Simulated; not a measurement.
# C_O in SrO (Fm-3m), charge +1

One charge state (+1) of a substitutional impurity in SrO (Fm-3m), run in a cell of 54 host atoms with 1 O taken out and 1 C put in.

Program: an electronic-structure code. Level of theory: plane-wave PAW DFT, r2SCAN; relaxation and single points of a defect supercell at fixed charge in a uniform background. Results are calculated unless marked as measured.

## (1) Set-up

The cell holds 54 atoms: 27 Sr, 26 O and 1 C. Its edges and angles: a = 10.947 Å, b = 10.947 Å, c = 10.947 Å, α = 60.0°, β = 60.0°, γ = 60.0°. It derives from SrO (space group Fm-3m). Nearest the centre at fractional (0.667, 0.667, 0.333): C52 at 0.00 Å, Sr27 at 2.58 Å, Sr33 at 2.58 Å, Sr31 at 2.58 Å, Sr43 at 2.58 Å, Sr45 at 2.58 Å, Sr49 at 2.58 Å, O46 at 3.65 Å. The cell carries charge +1.

Screening for the image-charge correction: ε∞ = 3.86, ε0 = 21.43, computed on the host (DFPT, PBEsol, on the r2SCAN cell), and a cell off the functional's own equilibrium shifts the ionic part.

The cell's shortest repeat is 10.9 Å.

Spin is on, and the cell's moment is fixed at 3 μB.

## (2) Relaxing the atoms, r2SCAN

Each atom starts 0.05 Å or so off its site in a random direction: a symmetric start keeps its symmetry, and would miss off-centre moves and Jahn–Teller distortions. Forces are taken at one point at (¼, ¼, ¼). The cell holds 1 electron fewer than the neutral one, with a uniform background that keeps it neutral on the whole. The moment is locked at 3 μB to get this spin state; other moments, where tried, are runs of their own.

qp1_M3.relax/input.yaml

```yaml
crystal:
  lattice:
    - [0.0, 7.74040792, 7.74040792]
    - [7.74040792, 0.0, 7.74040792]
    - [7.74040792, 7.74040792, 0.0]
  atoms:
    - { symbol: Sr, position: [0.16666667, 0.16666667, 0.16666667] }
    - { symbol: O, position: [0.0, 0.0, 0.0] }
    - { symbol: Sr, position: [0.16666667, 0.16666667, 0.5] }
    - { symbol: O, position: [0.0, 0.0, 0.33333333] }
    - { symbol: Sr, position: [0.16666667, 0.16666667, 0.83333333] }
    - { symbol: O, position: [0.0, 0.0, 0.66666667] }
    - { symbol: Sr, position: [0.16666667, 0.5, 0.16666667] }
    - { symbol: O, position: [0.0, 0.33333333, 0.0] }
    - { symbol: Sr, position: [0.16666667, 0.5, 0.5] }
    - { symbol: O, position: [0.0, 0.33333333, 0.33333333] }
    - { symbol: Sr, position: [0.16666667, 0.5, 0.83333333] }
    - { symbol: O, position: [0.0, 0.33333333, 0.66666667] }
    - { symbol: Sr, position: [0.16666667, 0.83333333, 0.16666667] }
    - { symbol: O, position: [0.0, 0.66666667, 0.0] }
    - { symbol: Sr, position: [0.16666667, 0.83333333, 0.5] }
    - { symbol: O, position: [0.0, 0.66666667, 0.33333333] }
    - { symbol: Sr, position: [0.16666667, 0.83333333, 0.83333333] }
    - { symbol: O, position: [0.0, 0.66666667, 0.66666667] }
    - { symbol: Sr, position: [0.5, 0.16666667, 0.16666667] }
    - { symbol: O, position: [0.33333333, 0.0, 0.0] }
    - { symbol: Sr, position: [0.5, 0.16666667, 0.5] }
    - { symbol: O, position: [0.33333333, 0.0, 0.33333333] }
    - { symbol: Sr, position: [0.5, 0.16666667, 0.83333333] }
    - { symbol: O, position: [0.33333333, 0.0, 0.66666667] }
    - { symbol: Sr, position: [0.5, 0.5, 0.16666667] }
    - { symbol: O, position: [0.33333333, 0.33333333, 0.0] }
    - { symbol: Sr, position: [0.5, 0.5, 0.5] }
    - { symbol: O, position: [0.33333333, 0.33333333, 0.33333333] }
    - { symbol: Sr, position: [0.5, 0.5, 0.83333333] }
    - { symbol: O, position: [0.33333333, 0.33333333, 0.66666667] }
    - { symbol: Sr, position: [0.5, 0.83333333, 0.16666667] }
    - { symbol: O, position: [0.33333333, 0.66666667, 0.0] }
    - { symbol: Sr, position: [0.5, 0.83333333, 0.5] }
    - { symbol: O, position: [0.33333333, 0.66666667, 0.33333333] }
    - { symbol: Sr, position: [0.5, 0.83333333, 0.83333333] }
    - { symbol: O, position: [0.33333333, 0.66666667, 0.66666667] }
    - { symbol: Sr, position: [0.83333333, 0.16666667, 0.16666667] }
    - { symbol: O, position: [0.66666667, 0.0, 0.0] }
    - { symbol: Sr, position: [0.83333333, 0.16666667, 0.5] }
    - { symbol: O, position: [0.66666667, 0.0, 0.33333333] }
    - { symbol: Sr, position: [0.83333333, 0.16666667, 0.83333333] }
    - { symbol: O, position: [0.66666667, 0.0, 0.66666667] }
    - { symbol: Sr, position: [0.83333333, 0.5, 0.16666667] }
    - { symbol: O, position: [0.66666667, 0.33333333, 0.0] }
    - { symbol: Sr, position: [0.83333333, 0.5, 0.5] }
    - { symbol: O, position: [0.66666667, 0.33333333, 0.33333333] }
    - { symbol: Sr, position: [0.83333333, 0.5, 0.83333333] }
    - { symbol: O, position: [0.66666667, 0.33333333, 0.66666667] }
    - { symbol: Sr, position: [0.83333333, 0.83333333, 0.16666667] }
    - { symbol: O, position: [0.66666667, 0.66666667, 0.0] }
    - { symbol: Sr, position: [0.83333333, 0.83333333, 0.5] }
    - { symbol: C, position: [0.66666667, 0.66666667, 0.33333333] }
    - { symbol: Sr, position: [0.83333333, 0.83333333, 0.83333333] }
    - { symbol: O, position: [0.66666667, 0.66666667, 0.66666667] }
  host:
    repeats: [3, 3, 3]
    atoms:
      - { symbol: Sr, position: [0.5, 0.5, 0.5] }
      - { symbol: O, position: [0.0, 0.0, 0.0] }
total_charge: 1
basis:
  ecutwfc: 500
  xc_grid: 2
hamiltonian:
  xc: r2scan
  pseudopotentials: { kind: paw, paw: { folder: soft_1 } }
kpoints:
  mp_grid: { grid: [1, 1, 1], shift: [0.25, 0.25, 0.25] }
magnetization:
  spin_polarized: true
  initial_magnetization: 3
  spin_locking: { lock_magnetization: hard }
scf:
  occupations: { method: fixed }
  max_iter: 80
output:
  forces: true
  charged_corrections:
    epsilon: 3.86
    static_epsilon: 21.43
    defect_position: [0.666667, 0.666667, 0.333333]
relax:
  f_tol: 0.02
  max_steps: 80
  random_displacement: { amplitude: 0.05, seed: 2888 }
checkpoint:
  write: "../qp1_M3.relax.run"
  compress: false
  write_wavefunctions: true
  write_every: 100000
```

Launch:

```
$ dft run input.yaml --threads 4 --pin off --max-ram 15073MiB --backend cpu --events-out ev --progress --plain --runs-dir out
```

Numbers of over 12 decimals in the logs are rounded to 6 here.

The program printed:

```text
[... repeated set-up lines and file paths are left out, and long positions are rounded to six places ...]
Warning: This run holds its total moment fixed (magnetization.spin_locking.lock_magnetization: hard) and mixes its density by anderson or broyden (scf.mixing.algorithm, typed or taken by auto). [...]
Engine: dft, x86_64-unknown-linux-gnu
Pseudopotentials: kind: paw
Pseudopotential: Sr, paw, valence charge 10, recommended cutoff 500 eV (meta_gga), soft_1/Sr.paw
Pseudopotential: O, paw, valence charge 6, recommended cutoff 500 eV (meta_gga), soft_1/O.paw
Pseudopotential: C, paw, valence charge 4, recommended cutoff 500 eV (meta_gga), soft_1/C.paw
Functional definition: r2SCAN
  parameter k0 = 0.174
  parameter k1 = 0.065
  parameter a1 = 4.9479
  exchange = r2scan_x(k0 = k0, k1 = k1, a1 = a1)
  correlation = r2scan_c
Crystal: 54 atoms, lattice volume = 927.516 Å³
Basis set: ecut = 500 eV, 23505 PW (Γ), exchange–correlation on 160×160×160 points (8 copies of the dense FFT grid, shifted against one another)
Bands: 270, of which v1, the nominal top of the filled ones, is band 215 counted from 1 (214 counted from 0)
Symmetry: 1 space group operations
k-points: 1
Non-local potential: Sr, projectors of the file, l = 0: 3, l = 1: 2, l = 2: 2
Non-local potential: O, projectors of the file, l = 0: 2, l = 1: 2, l = 2: 1
Non-local potential: C, projectors of the file, l = 0: 2, l = 1: 2, l = 2: 1
PAW form: soft (Blöchl's): semilocal exchange-correlation on the pseudo side does not see the compensation charge
PAW frozen core: Sr, regenerated for the run's functional (the file was generated under x = pbe(κ = 0.804, μ = 0.219515), c = pbe(β = 0.066725))
PAW frozen core: O, regenerated for the run's functional (the file was generated under x = pbe(κ = 0.804, μ = 0.219515), c = pbe(β = 0.066725))
PAW frozen core: C, regenerated for the run's functional (the file was generated under x = pbe(κ = 0.804, μ = 0.219515), c = pbe(β = 0.066725))
PAW one-centre angular grid: Sr, 302 points (default); XC on 160 Gauss nodes
PAW one-centre angular grid: O, 302 points (default); XC on 160 Gauss nodes
PAW one-centre angular grid: C, 302 points (default); XC on 219 of its mesh's 2255 points in the sphere
Initial density: superposition of atomic densities (chi_scale 0.1, normalization cell, long waves kept (reshape's long-wave potential 0.32 eV rms))
Starting moments: Σ|m| = 3 μB on 54 of 54 sites
Initial wavefunctions: pseudopotential atomic-orbital guess
Functional: x = r2scan, c = r2scan; τ floored in thin density (d = 2e-4 eV/Å³)
SCF iter   1: F=—  HF=-111124.636325 eV  |F-HF|=—  |Δ(HF+E_count)|=         —  Δρ=4.86e-2 (↑4.16e-2 ↓4.86e-2)  dr2=1.10e2  dr2_τ=8.94e-1  dr2_m=4.51e-1  M=3.000 μB ∫|m|=3.150 μB  β_m=1.20  ethr=3.10e-3  ⟨swp⟩=11.0  Hψ=2502  notcnv=0  defer=108
preconditioner: auto → Resta (q_TF=auto, 2.399 Å⁻¹)  ε∞=3.2  [insulator: Δε(μ)=0.012 eV  Ē_g=15.942 eV  n_scr=180 (ndim 8)  ℏωp=23.6 eV  f_vac=0.000  ε∞_Penn≈3.2]
spin=Collinear: Resta preconditioning applied to the charge; magnetization (m = ρ↑ − ρ↓) channel mixes plain (no charge-response kernel on spin).
SCF iter   2: F=—  HF=-111111.741877 eV  |F-HF|=—  |Δ(HF+E_count)|=    1.29e1  Δρ=2.55e-2 (↑1.79e-2 ↓2.55e-2)  dr2=1.25e1  dr2_τ=7.42e-1  dr2_m=1.71e0  M=3.000 μB ∫|m|=3.552 μB  β_m=1.20  ethr=3.10e-3  ⟨swp⟩=6.5  Hψ=1066  notcnv=0  defer=108  κ⁻¹=1.0e0(r=1)
SCF iter   3: F=—  HF=-111114.030366 eV  |F-HF|=—  |Δ(HF+E_count)|=    2.29e0  Δρ=1.31e-2 (↑1.18e-2 ↓1.31e-2)  dr2=7.37e0  dr2_τ=6.38e-2  dr2_m=5.65e-2  M=3.000 μB ∫|m|=3.429 μB  β_m=1.20  ethr=2.92e-3  ⟨swp⟩=4.0  Hψ=761  notcnv=0  defer=105  κ⁻¹=2.4e-2(r=2)
SCF iter   4: F=—  HF=-111114.771359 eV  |F-HF|=—  |Δ(HF+E_count)|=   7.41e-1  Δρ=8.11e-3 (↑7.98e-3 ↓8.11e-3)  dr2=2.63e0  dr2_τ=2.20e-2  dr2_m=2.93e-2  M=3.000 μB ∫|m|=3.267 μB  β_m=1.20  ethr=1.72e-3  ⟨swp⟩=4.0  Hψ=676  notcnv=0  defer=105  κ⁻¹=7.2e-3(r=3)
SCF iter   5: F=—  HF=-111115.389467 eV  |F-HF|=—  |Δ(HF+E_count)|=   6.18e-1  Δρ=4.71e-3 (↑3.08e-3 ↓4.71e-3)  dr2=5.54e-1  dr2_τ=8.23e-3  dr2_m=2.46e-2  M=3.000 μB ∫|m|=3.185 μB  β_m=1.20  ethr=6.13e-4  ⟨swp⟩=4.5  Hψ=934  notcnv=0  defer=105  κ⁻¹=1.2e-3(r=4)
SCF iter   6: F=—  HF=-111115.466504 eV  |F-HF|=—  |Δ(HF+E_count)|=   7.70e-2  Δρ=1.89e-3 (↑1.60e-3 ↓1.89e-3)  dr2=8.74e-2  dr2_τ=1.45e-3  dr2_m=2.31e-3  M=3.000 μB ∫|m|=3.166 μB  β_m=1.20  ethr=1.29e-4  ⟨swp⟩=3.5  Hψ=844  notcnv=0  defer=107  κ⁻¹=4.5e-4(r=5)
SCF iter   7: F=—  HF=-111115.484693 eV  |F-HF|=—  |Δ(HF+E_count)|=   1.82e-2  Δρ=9.24e-4 (↑8.91e-4 ↓9.24e-4)  dr2=2.57e-2  dr2_τ=5.02e-4  dr2_m=1.52e-4  M=3.000 μB ∫|m|=3.140 μB  β_m=1.20  ethr=2.04e-5  ⟨swp⟩=4.0  Hψ=858  notcnv=0  defer=107  κ⁻¹=1.6e-4(r=6)
SCF iter   8: F=—  HF=-111115.490021 eV  |F-HF|=—  |Δ(HF+E_count)|=   5.33e-3  Δρ=5.61e-4 (↑5.19e-4 ↓5.61e-4)  dr2=6.90e-3  dr2_τ=1.44e-4  dr2_m=1.34e-4  M=3.000 μB ∫|m|=3.131 μB  β_m=1.20  ethr=5.99e-6  ⟨swp⟩=3.5  Hψ=598  notcnv=0  defer=107  κ⁻¹=1.9e-5(r=7)
SCF iter   9: F=—  HF=-111115.495737 eV  |F-HF|=—  |Δ(HF+E_count)|=   5.72e-3  Δρ=1.61e-4 (↑1.43e-4 ↓1.61e-4)  dr2=4.99e-4  dr2_τ=1.48e-5  dr2_m=1.62e-5  M=3.000 μB ∫|m|=3.133 μB  β_m=1.20  ethr=1.61e-6  ⟨swp⟩=2.0  Hψ=806  notcnv=0  defer=107  κ⁻¹=4.3e-6(r=8)
SCF iter  10: F=—  HF=-111115.496179 eV  |F-HF|=—  |Δ(HF+E_count)|=   4.42e-4  Δρ=8.25e-5 (↑7.62e-5 ↓8.25e-5)  dr2=1.03e-4  dr2_τ=3.38e-6  dr2_m=6.87e-7  M=3.000 μB ∫|m|=3.132 μB  β_m=1.20  ethr=1.16e-7  ⟨swp⟩=2.0  Hψ=754  notcnv=0  defer=107  κ⁻¹=7.3e-6(r=8)
SCF iter  11: F=—  HF=-111115.496253 eV  |F-HF|=—  |Δ(HF+E_count)|=   7.42e-5  Δρ=3.90e-5 (↑3.90e-5 ↓3.42e-5)  dr2=2.54e-5  dr2_τ=8.78e-7  dr2_m=5.65e-7  M=3.000 μB ∫|m|=3.132 μB  β_m=1.20  ethr=2.40e-8  ⟨swp⟩=2.0  Hψ=763  notcnv=0  defer=107  κ⁻¹=5.2e-6(r=8)
SCF iter  12: F=-111115.496272 eV  HF=-111115.496271 eV  |F-HF|=1.86e-6  |Δ(HF+E_count)|=   1.71e-5  Δρ=1.36e-5 (↑1.36e-5 ↓1.34e-5)  dr2=3.40e-6  dr2_τ=1.30e-7  dr2_m=2.90e-8  M=3.000 μB ∫|m|=3.132 μB  ethr=2.33e-9  ⟨swp⟩=4.0  Hψ=1622  notcnv=0
SCF 1 converged in 12 iterations: F = -111115.496272 eV  dr2 = 3.40e-6
  greatest PAW one-centre occupation: 0.989 electrons in one spin orbital (limit 2), on the Sr atom at site 30 (counted from 0), in its partial waves of l = 0
relax step   1: F+E_penalty+E_count = -111115.49627241 eV  Δ(F+E_penalty+E_count) = +0.000e0 eV  max|allowed force component| = 2.605e0 eV/Å  Δτ_max = 0.0000 Å  (12 SCF iters, dr2 threshold 1.00e-5 eV, accepted)
[... the SCF cycles and remarks between the steps are left out from here to the last step ...]
relax step   2: F+E_penalty+E_count = -111116.80023173 eV  Δ(F+E_penalty+E_count) = -1.304e0 eV  max|allowed force component| = 3.298e-1 eV/Å  Δτ_max = 0.1950 Å  (8 SCF iters, dr2 threshold 1.00e-4 eV, accepted)
relax step   3: F+E_penalty+E_count = -111116.92800356 eV  Δ(F+E_penalty+E_count) = -1.278e-1 eV  max|allowed force component| = 1.238e-1 eV/Å  Δτ_max = 0.0646 Å  (8 SCF iters, dr2 threshold 6.80e-6 eV, accepted)
relax step   4: F+E_penalty+E_count = -111116.93814200 eV  Δ(F+E_penalty+E_count) = -1.014e-2 eV  max|allowed force component| = 3.920e-3 eV/Å  Δτ_max = 0.0133 Å  (7 SCF iters, dr2 threshold 9.58e-7 eV, accepted)
iter 1 solved again at ethr=9.66e-11 eV; its pass at ethr=3.10e-3 eV (dr2=4.15e-7 eV) is discarded
SCF iter   1: F=—  HF=-111116.938142 eV  |F-HF|=—  |Δ(HF+E_count)|=         —  Δρ=3.97e-6 (↑3.83e-6 ↓3.97e-6)  dr2=4.15e-7  dr2_τ=9.73e-9  dr2_m=4.34e-9  M=3.000 μB ∫|m|=3.096 μB  β_m=1.20  ethr=9.66e-11  ⟨swp⟩=1.0  Hψ=1423  notcnv=0  defer=104
SCF iter   2: F=—  HF=-111116.938142 eV  |F-HF|=—  |Δ(HF+E_count)|=   1.07e-7  Δρ=2.87e-6 (↑2.87e-6 ↓2.86e-6)  dr2=2.27e-7  dr2_τ=4.83e-9  dr2_m=2.52e-10  M=3.000 μB ∫|m|=3.096 μB  β_m=1.20  ethr=9.66e-11  ⟨swp⟩=2.0  Hψ=447  notcnv=0  defer=104  κ⁻¹=1.0e0(r=1)
SCF iter   3: F=-111116.938142 eV  HF=-111116.938142 eV  |F-HF|=1.39e-8  |Δ(HF+E_count)|=   1.49e-7  Δρ=9.73e-7 (↑9.19e-7 ↓9.73e-7)  dr2=2.75e-8  dr2_τ=4.52e-10  dr2_m=8.22e-10  M=3.000 μB ∫|m|=3.096 μB  ethr=2.33e-11  ⟨swp⟩=2.5  Hψ=1770  notcnv=0
SCF 5 converged in 3 iterations: F = -111116.938142 eV  dr2 = 2.75e-8
relax step   5: F+E_penalty+E_count = -111116.93814212 eV  Δ(F+E_penalty+E_count) = -1.161e-7 eV  max|allowed force component| = 3.977e-3 eV/Å  Δτ_max = 0.0000 Å  (3 SCF iters, accepted)
NSCF: frozen V_eff on 1 k-points
the band table was solved once a step of the walk had ended and its energy, with any forces and stress, was formed, with the checks that follow a solve (2820 applications of the Hamiltonian). They found nothing against the state; [...]
iter 1 solved again at ethr=6.44e-12 eV; its pass at ethr=3.10e-3 eV (dr2=2.76e-8 eV) is discarded
SCF iter   1: F=—  HF=-111116.938142 eV  |F-HF|=—  |Δ(HF+E_count)|=         —  Δρ=9.75e-7 (↑9.22e-7 ↓9.75e-7)  dr2=2.76e-8  dr2_τ=4.54e-10  dr2_m=8.22e-10  M=3.000 μB ∫|m|=3.096 μB  β_m=1.20  ethr=6.44e-12  ⟨swp⟩=2.0  Hψ=1849  notcnv=0
SCF iter   2: F=-111116.938142 eV  HF=-111116.938142 eV  |F-HF|=1.01e-8  |Δ(HF+E_count)|=   6.59e-9  Δρ=6.91e-7 (↑6.78e-7 ↓6.91e-7)  dr2=1.63e-8  dr2_τ=2.03e-10  dr2_m=5.22e-11  M=3.000 μB ∫|m|=3.096 μB  ethr=6.42e-12  ⟨swp⟩=3.0  Hψ=982  notcnv=0
SCF 6 converged in 2 iterations: F = -111116.938142 eV  dr2 = 1.63e-8
NSCF: frozen V_eff on 1 k-points
the band table was solved once a step of the walk had ended and its energy, with any forces and stress, was formed, with the checks that follow a solve (1936 applications of the Hamiltonian). They found nothing against the state; [...]
SCF converged after 2 iterations
Stability not checked: this state was not tested for a lower state beside it, because the mixer in use, unlike msr1, does not test its closes by its own steps (another_mixer; see scf.mixing.algorithm and scf.lower_state_search)
Magnetization: 3.0000 μB (216.0000 up, 213.0000 down)
Absolute magnetization: 3.0942 μB (∫|ρ↑−ρ↓|, with the PAW one-centre terms)
Spin contamination: 0.0092 ħ² per cell (⟨S²⟩ above its minimum at these occupations)
Per-site moments (μB) at R_I (Å): [(-0.000223837, 1.061668), (0.020168, 1.006204), (-0.000223862, 1.061494), [... 51 left out ...]
Free energy (F): -111116.938142 eV
Harris-Foulkes:  -111116.938142 eV  (|F-HF|=1.01e-8)
Internal energy: -111116.938142 eV  (E = F + TS)
E sigma→0 (E₀):  -111116.938142 eV
Fermi energy:    7.506529 (↑ 7.504403, ↓ 7.506529) eV
--- Per-component energies (eV) ---
  E_band       = -1907.318064
  E_kinetic    = 10853.484666
  E_local      = -23849.386773  (includes V_loc(G=0)·N_el)
  E_nonlocal   = 7646.678174
  E_hartree    = 6376.641671
  E_xc         = -6393.772937
  E_vxc        = -7394.413575  (∫ρ·V_xc dr)
  E_paw        = -77596.437075  (= ΣΔE_a)
  E_vpaw       = -2340.082121  (= ΣTr[D̂ρ^β])
  E_aug_tail   = 0.007277  (compensation charges beyond the density's cutoff)
  E_vtau       = 423.111309  (kinetic-family band-sum trace: ∫τ·v_τ [+ j·A + Jᵃ·Aᵃ] dr)
  E_ewald      = -28149.354925
  E_core_change = -4.798221  (= ΣΔE_core)
  E_smearing   = -0.000000  (= −TS)
  E_closure    = -0.000000  (closes the sum)
  E_deformation_potential = 18.607067  (in the stress; not in F)
  Σ components = -111116.938142   (vs F -111116.938142, Δ=0.00e0)
--- Forces (eV/Å), atoms counted from 1 ---
  atom   1  Sr     0.00009201     0.00054106     0.00096602
  atom   2  O     -0.00245591    -0.00087166    -0.00393388
  [... 24 atoms left out ...]
  atom  27  Sr    -0.00007031     0.00316009     0.00026729
  [... 3 atoms left out ...]
  atom  31  Sr     0.00078370     0.00031367    -0.00005100
  [... 1 atom left out ...]
  atom  33  Sr    -0.00056680     0.00265922     0.00052292
  [... 2 atoms left out ...]
  atom  36  O     -0.00234018     0.00039944    -0.00077902
  [... 6 atoms left out ...]
  atom  43  Sr     0.00024030     0.00102306    -0.00113214
  [... 1 atom left out ...]
  atom  45  Sr     0.00116568     0.00284671    -0.00014634
  [... 2 atoms left out ...]
  atom  48  O     -0.00180116    -0.00071144     0.00087256
  atom  49  Sr     0.00247841     0.00140725    -0.00079728
  [... 2 atoms left out ...]
  atom  52  C      0.00013574    -0.00177653    -0.00316199
  [... 1 atom left out ...]
  atom  54  O     -0.00052977     0.00011325     0.00027121
  max |Σ_I F_I| component: 3.27e-3 eV/Å
--- Charged-cell corrections in eV (Makov–Payne, q = +1.000 e, ε = 21.430) ---
  F (periodic)     = -111116.938142  (uncorrected; the corrections below are reported, never added to it)
  E_corr1          = +0.099502  (monopole, q²α_M/2εL)
  F Makov-Payne    = -111116.838640  (F + E_corr1; no measured alignment; for a localised charge, not one spread in a band: unchecked)
  no potential alignment in this run, which stands beside a crystal: run the host's input off dft write-host-input, and read the two finished runs by dft place-levels (neither reads a slab, a wire or a sheet, whose cell leaves a vacuum)
--- Band table (eV) ---
  k-point 0 ↑: bands = ["-25.8558", "-25.8216", "-25.8145", "-25.8140", [... 262 left out ...] "15.5606", "15.5953", "15.5955", "15.7614"]
  k-point 0 ↓: bands = ["-25.8361", "-25.8003", "-25.7918", "-25.7913", [... 262 left out ...] "15.5856", "15.6162", "15.6165", "15.9277"]
--- Relaxed structure (5 steps of the walk, 5 accepted, 0 SCFs on fresh bases) ---
  F+E_penalty+E_count = -111116.93814212 eV   max|allowed force component| = 3.977e-3 eV/Å
  atoms:
    - { symbol: Sr, position: [0.166906, 0.166877, 0.167094] }
    - { symbol: O, position: [0.000967, 0.000972, -0.001187] }
    [... 24 atoms left out ...]
    - { symbol: Sr, position: [0.490437, 0.490455, 0.509260] }
    [... 3 atoms left out ...]
    - { symbol: Sr, position: [0.490478, 0.843224, 0.156470] }
    [... 1 atom left out ...]
    - { symbol: Sr, position: [0.490555, 0.843359, 0.509381] }
    [... 2 atoms left out ...]
    - { symbol: O, position: [0.334852, 0.666920, 0.665005] }
    [... 6 atoms left out ...]
    - { symbol: Sr, position: [0.843255, 0.490449, 0.156467] }
    [... 1 atom left out ...]
    - { symbol: Sr, position: [0.843360, 0.490545, 0.509389] }
    [... 2 atoms left out ...]
    - { symbol: O, position: [0.666863, 0.334884, 0.665033] }
    - { symbol: Sr, position: [0.843441, 0.843362, 0.156522] }
    [... 2 atoms left out ...]
    - { symbol: C, position: [0.666991, 0.666916, 0.332915] }
    [... 1 atom left out ...]
    - { symbol: O, position: [0.666912, 0.666898, 0.664977] }
```

Elapsed: 2.6 min, on 4 threads of Intel Xeon Platinum 8223CL at 3.00GHz (Skylake/Cascade Lake), shared host; peak memory 3.9 GiB.

The steps of the relaxation:

```
step  energy less that of the first step (eV)  largest force component (eV/Å)
   1                                   0.0000                          2.6048
   2                                  -1.3040                          0.3298
   3                                  -1.4317                          0.1238
   4                                  -1.4419                          0.0039
   5                                  -1.4419                          0.0040
```

The atoms that moved most (Å, from the sites as typed, ahead of the random displacement, the mean shift of all atoms taken out):

```csv
atom,dx,dy,dz,length
Sr49,0.000,0.001,0.152,0.152
Sr31,-0.001,-0.152,-0.001,0.152
Sr43,-0.152,-0.001,-0.001,0.152
Sr27,-0.001,-0.001,-0.152,0.152
Sr33,0.151,0.000,0.001,0.151
Sr45,0.001,0.151,0.001,0.151
O10,0.010,-0.011,-0.001,0.015
O38,0.000,0.011,-0.010,0.014
```

The largest force component ends at 0.0040 eV/Å, within the tolerance of 0.02 eV/Å. The energy fell by 1.44 eV, counted from the randomly displaced start.

Neighbours of C52 at the end:

```csv
atom,distance (Å)
Sr45,2.731
Sr49,2.732
Sr33,2.732
Sr43,2.732
Sr31,2.732
Sr27,2.732
O10,3.634
O38,3.634
O40,3.634
O54,3.634
O14,3.634
O16,3.635
O22,3.635
O50,3.635
O46,3.635
O48,3.635
```

[end of part 1 of 2]

[Logs are printed without paths, hosts, clocks, repeated set-up lines and the standing remarks that a program may print on its own settings, such as how far it seeks lower states.]

[Hosts, paths, dates, database ids (printed as entryN), source tags and the programs' standing remarks are cut or masked in the printed files.]

[A defect's name tells the site on which it was built; relaxed atoms can leave that site.]

[For some hosts the program warned that the k-mesh of the response run may be too coarse for force constants and the static dielectric constant; such warnings are not shown here.]
